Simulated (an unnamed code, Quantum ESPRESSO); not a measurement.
# Gd (Gadolinium): faulty phonon inputs, part 2 of 2

What do faulty inputs do to a phonon run on Gd (Gadolinium)?

Quantum ESPRESSO 7.5; DFT PBE, scalar-relativistic, plane waves, PseudoDojo norm-conserving, 4f in core pseudopotentials.

So far. Step 3 (Linear response at Γ): The acoustic modes at Γ come out as far as 0.4 cm⁻¹ from zero, where they should vanish, a small numerical error.

## Step 5: Linear response at Γ: a cutoff far too low

The response is run on the faulty ground state of the step before.

It starts from a fresh copy of the ground state of step 4.

ph.in

```
phonons
 &inputph
    prefix='x',
    outdir='./tmp',
    fildyn='b.dyn',
    tr2_ph=1.0d-18,
    alpha_mix(1)=0.4,
    nmix_ph=8,
    niter_ph=50,
 /
0.000000000 0.000000000 0.000000000
```

Run with:

```bash
OMP_NUM_THREADS=1 mpirun -n 4 ph.x -nk 4 -in ph.in > ph.out
```

What it wrote:

```text
[banners, grids, parts of the stress and lines that vanish by symmetry left out]
[banner, memory and clock lines left out]
Program PHONON v.7.5

     ./tmp/x.save/

     IMPORTANT: XC functional enforced from input :
     Exchange-correlation= PBE
                           (   1   4   3   4   0   0   0)
     Any further DFT definition will be discarded
     Please, verify this is what you really want

     G-vector sticks info

     Reading collected, re-writing distributed wavefunctions in ./tmp/

     Number and degeneracy of irreps per q-point
       N         xq(1)         xq(2)         xq(3)   N irreps
       1   0.000000000   0.000000000   0.000000000       4
        1   2   1   2

     Calculation of q =    0.0000000   0.0000000   0.0000000

     phonons

     bravais-lattice index     =            4
     lattice parameter (alat)  =       6.8482  a.u.
     unit-cell volume          =     437.8563 (a.u.)^3
     number of atoms/cell      =            2
     number of atomic types    =            1
     kinetic-energy cut-off    =      14.0000  Ry
     charge density cut-off    =      56.0000  Ry
     convergence threshold     =      1.0E-18
     beta                      =       0.4000
     number of iterations used =            8
     Exchange-correlation= PBE
                           (   1   4   3   4   0   0   0)

     celldm(1)=    6.84821  celldm(2)=    0.00000  celldm(3)=    1.57423
     celldm(4)=    0.00000  celldm(5)=    0.00000  celldm(6)=    0.00000

     crystal axes: (cart. coord. in units of alat)
               a(1) = (  1.0000  0.0000  0.0000 )
               a(2) = ( -0.5000  0.8660  0.0000 )
               a(3) = (  0.0000  0.0000  1.5742 )

     reciprocal axes: (cart. coord. in units 2 pi/alat)
               b(1) = (  1.0000  0.5774 -0.0000 )
               b(2) = (  0.0000  1.1547  0.0000 )
               b(3) = (  0.0000 -0.0000  0.6352 )

     Atoms inside the unit cell:

     Cartesian axes

     site n.  atom      mass           positions (alat units)
        1  Gd    157.2500   tau(    1) = (   -0.00000    0.57735    0.39356  )
        2  Gd    157.2500   tau(    2) = (    0.50000    0.28868    1.18068  )

     Computing dynamical matrix for
                    q = (   0.0000000   0.0000000   0.0000000 )

     25 Sym.Ops. (with q -> -q+G )

     G cutoff =   66.5247  (   3067 G-vectors)     FFT grid: ( 18, 18, 30)

     number of k points=    76  Marzari-Vanderbilt smearing, width (Ry)=  0.0200
                       cart. coord. in units 2pi/alat
        k(    1) = (   0.0000000   0.0000000   0.0000000), wk =   0.0023148
        k(    2) = (   0.0000000   0.0000000   0.1058716), wk =   0.0046296
        k(    3) = (   0.0000000   0.0000000   0.2117431), wk =   0.0046296
        [... further k-points left out ...]

     PseudoPot. # 1 for Gd read from file:
     ./pseudo/Gd.upf
     Pseudo is Norm-conserving + core correction, Zval = 11.0
     Using radial grid of 1776 points,  7 beta functions with:
                l(1) =   0
                l(2) =   0
                l(3) =   1
                l(4) =   1
                l(5) =   2
                l(6) =   2
                l(7) =   3

     Mode symmetry, D_6h(6/mmm) point group:

     Atomic displacements:
     There are    4 irreducible representations

     Representation     1      1 modes -  To be done

     Representation     2      2 modes -  To be done

     Representation     3      1 modes -  To be done

     Representation     4      2 modes -  To be done

     Alpha used in Ewald sum =   0.5000

     Representation #   1 mode #   1

     Self-consistent Calculation
      thresh= 1.000E-02 alpha_mix =  0.400 |ddv_scf|^2 =  1.288E-03
      thresh= 3.588E-03 alpha_mix =  0.400 |ddv_scf|^2 =  8.582E-04
      thresh= 2.930E-03 alpha_mix =  0.400 |ddv_scf|^2 =  1.789E-07
      thresh= 4.230E-05 alpha_mix =  0.400 |ddv_scf|^2 =  2.435E-08
      thresh= 1.560E-05 alpha_mix =  0.400 |ddv_scf|^2 =  3.047E-10
      thresh= 1.746E-06 alpha_mix =  0.400 |ddv_scf|^2 =  9.868E-12
      thresh= 3.141E-07 alpha_mix =  0.400 |ddv_scf|^2 =  5.218E-13
      thresh= 7.224E-08 alpha_mix =  0.400 |ddv_scf|^2 =  1.749E-14
      thresh= 1.322E-08 alpha_mix =  0.400 |ddv_scf|^2 =  3.623E-17
      thresh= 6.019E-10 alpha_mix =  0.400 |ddv_scf|^2 =  9.804E-18
      thresh= 3.131E-10 alpha_mix =  0.400 |ddv_scf|^2 =  3.656E-20

     End of self-consistent calculation

     Convergence has been achieved

     Representation #   2 modes #   2   3

     Self-consistent Calculation
      thresh= 1.000E-02 alpha_mix =  0.400 |ddv_scf|^2 =  4.729E-06
      thresh= 2.175E-04 alpha_mix =  0.400 |ddv_scf|^2 =  3.314E-07
      thresh= 5.757E-05 alpha_mix =  0.400 |ddv_scf|^2 =  1.635E-08
[...]
End of self-consistent calculation

     Convergence has been achieved

     Representation #   3 mode #   4

     Self-consistent Calculation
[...]
End of self-consistent calculation

     Convergence has been achieved

     Representation #   4 modes #   5   6

     Self-consistent Calculation
[...]
thresh= 1.214E-05 alpha_mix =  0.400 |ddv_scf|^2 =  3.878E-11
      thresh= 6.227E-07 alpha_mix =  0.400 |ddv_scf|^2 =  6.499E-12
      thresh= 2.549E-07 alpha_mix =  0.400 |ddv_scf|^2 =  8.596E-13
      thresh= 9.272E-08 alpha_mix =  0.400 |ddv_scf|^2 =  5.067E-15
      thresh= 7.118E-09 alpha_mix =  0.400 |ddv_scf|^2 =  5.989E-17
      thresh= 7.739E-10 alpha_mix =  0.400 |ddv_scf|^2 =  5.352E-18
      thresh= 2.314E-10 alpha_mix =  0.400 |ddv_scf|^2 =  1.030E-20

     End of self-consistent calculation

     Convergence has been achieved

     Number of q in the star =    1
     List of q in the star:
          1   0.000000000   0.000000000   0.000000000

     Diagonalizing the dynamical matrix

     q = (    0.000000000   0.000000000   0.000000000 )

 **************************************************************************
     freq (    1) =      -4.528346 [THz] =    -151.049357 [cm-1]
     freq (    2) =      -2.535221 [THz] =     -84.565865 [cm-1]
     freq (    3) =      -2.535221 [THz] =     -84.565865 [cm-1]
     freq (    4) =      -0.314835 [THz] =     -10.501765 [cm-1]
     freq (    5) =      -0.314835 [THz] =     -10.501765 [cm-1]
     freq (    6) =       0.378938 [THz] =      12.640007 [cm-1]
 **************************************************************************

     Mode symmetry, D_6h(6/mmm) point group:

     freq (   1-   1) =       -151.0  [cm-1]   --> B_1g
     freq (   2-   3) =        -84.6  [cm-1]   --> E_2g            R
     freq (   4-   5) =        -10.5  [cm-1]   --> E_1u            I
     freq (   6-   6) =         12.6  [cm-1]   --> A_2u            I
```

The program raised no error, yet the settings are not those of a careful run.

The fault: a cutoff far too low; the modes run from -151 to 13 cm⁻¹, where the sound run has 0 to 102 cm⁻¹.

The basis can't describe the potentials; the cutoff belongs at or above the value recommended for the files.

## Step 6: Self-consistent run for the response: one k-point

A fault is put into the input on purpose.

scf.in

```
 &control
    calculation='scf',
    prefix='x',
    outdir='./tmp',
    pseudo_dir='./pseudo',
    tprnfor=.true.,
    tstress=.true.,
 /
 &system
    ibrav=4,
    celldm(1)=6.84821161,
    celldm(3)=1.57423461,
    nat=2,
    ntyp=1,
    ecutwfc=44.0,
    occupations='smearing',
    smearing='mv',
    degauss=0.02,
 /
 &electrons
    conv_thr=1.0d-10,
    mixing_beta=0.7,
    electron_maxstep=60,
 /
ATOMIC_SPECIES
 Gd    157.2500  Gd.upf
ATOMIC_POSITIONS crystal
 Gd     0.333333333   0.666666667   0.250000000
 Gd     0.666666667   0.333333333   0.750000000
K_POINTS automatic
 1 1 1 0 0 0
```

Run with:

```bash
OMP_NUM_THREADS=1 mpirun -n 4 pw.x -nk 1 -in scf.in > scf.out
```

What it wrote:

```text
[banners, grids, parts of the stress and lines that vanish by symmetry left out]
[banner, memory and clock lines left out]
Program PWSCF v.7.5

[...]
kinetic-energy cutoff     =      44.0000  Ry
     charge density cutoff     =     176.0000  Ry
     scf convergence threshold =      1.0E-10
[...]
Exchange-correlation= PBE
                           (   1   4   3   4   0   0   0)
[...]
24 Sym. Ops., with inversion, found (12 have fractional translation)
[...]
number of k points=     1  Marzari-Vanderbilt smearing, width (Ry)=  0.0200
[...]
c_bands:  2 eigenvalues not converged
[...]
End of self-consistent calculation
[...]
the Fermi energy is    12.0127 ev
!    total energy              =    -166.50524854 Ry
[...]
convergence has been achieved in  21 iterations
[...]
atom    1 type  1   force =    -0.00000000   -0.00000000    0.00000000
     atom    2 type  1   force =     0.00000000    0.00000000    0.00000000
     Total force =     0.000000     Total SCF correction =     0.000000
[...]
total   stress  (Ry/bohr**3)                   (kbar)     P=      205.44
[...]
XML data file, charge density, pseudopotentials, collected wavefunctions
```

The program raised no error, yet the settings are not those of a careful run.

The fault: one k-point; the pressure is 20.54 GPa against -0.04900 GPa in the sound run.

One point can't stand for the zone of a small cell; the mesh has to be converged.

## Step 7: Linear response at Γ: one k-point

The response is run on the faulty ground state of the step before.

It starts from a fresh copy of the ground state of step 6.

ph.in is that of step 5.

Run with:

```bash
OMP_NUM_THREADS=1 mpirun -n 4 ph.x -nk 1 -in ph.in > ph.out
```

What it wrote:

```text
[banners, grids, parts of the stress and lines that vanish by symmetry left out]
[banner, memory and clock lines left out]
Program PHONON v.7.5

[...]
Exchange-correlation= PBE
                           (   1   4   3   4   0   0   0)
[...]
kinetic-energy cut-off    =      44.0000  Ry
     charge density cut-off    =     176.0000  Ry
     convergence threshold     =      1.0E-18
[...]
Exchange-correlation= PBE
                           (   1   4   3   4   0   0   0)
[...]
q = (   0.0000000   0.0000000   0.0000000 )
     25 Sym.Ops. (with q -> -q+G )
     G cutoff =  209.0775  (   4305 G-vectors)     FFT grid: ( 30, 30, 48)
     number of k points=     1  Marzari-Vanderbilt smearing, width (Ry)=  0.0200
[...]
Mode symmetry, D_6h(6/mmm) point group:
[...]
Representation #   1 mode #   1
[...]
End of self-consistent calculation
     Convergence has been achieved
     Representation #   2 mode #   2
[...]
End of self-consistent calculation
     Convergence has been achieved
     Representation #   3 mode #   3
[...]
End of self-consistent calculation
     Convergence has been achieved
[...]
q = (    0.000000000   0.000000000   0.000000000 )
[...]
freq (    1) =      -6.991336 [THz] =    -233.205866 [cm-1]
     freq (    2) =      -0.026833 [THz] =      -0.895038 [cm-1]
     freq (    3) =      -0.022954 [THz] =      -0.765668 [cm-1]
     freq (    4) =      -0.017008 [THz] =      -0.567335 [cm-1]
     freq (    5) =       1.438416 [THz] =      47.980392 [cm-1]
     freq (    6) =       1.698049 [THz] =      56.640801 [cm-1]
[...]
Mode symmetry, D_6h(6/mmm) point group:
     freq (   1-   1) =       -233.2  [cm-1]   -->   ?
     freq (   2-   2) =         -0.9  [cm-1]   -->   ?
     freq (   3-   3) =         -0.8  [cm-1]   -->   ?
     freq (   4-   4) =         -0.6  [cm-1]   -->   ?
     freq (   5-   5) =         48.0  [cm-1]   -->   ?
     freq (   6-   6) =         56.6  [cm-1]   -->   ?
```

The program raised no error, yet the settings are not those of a careful run.

The fault: one k-point; the modes run from -233 to 57 cm⁻¹, where the sound run has 0 to 102 cm⁻¹.

One point can't stand for the zone of a small cell; the mesh has to be converged.

## Step 8: Results

| Property | Result |
| --- | --- |
| A cutoff far too low (pw.x) | ran to the end; the pressure is -396.9 GPa against -0.04900 GPa in the sound run |
| A cutoff far too low (ph.x) | ran to the end; the modes run from -151 to 13 cm⁻¹, where the sound run has 0 to 102 cm⁻¹ |
| One k-point (pw.x) | ran to the end; the pressure is 20.54 GPa against -0.04900 GPa in the sound run |
| One k-point (ph.x) | ran to the end; the modes run from -233 to 57 cm⁻¹, where the sound run has 0 to 102 cm⁻¹ |

It runs on without an error for a cutoff far too low and one k-point; there the results, not the exit status, have to be read.

[Host names and launcher messages were left out of these logs when they were recorded.]

[Logs are printed without paths, hosts, clocks, repeated set-up lines and the standing remarks that a program may print on its own settings, such as how far it seeks lower states.]

[Hosts, paths, dates, database ids (printed as entryN), source tags and the programs' standing remarks are cut or masked in the printed files.]
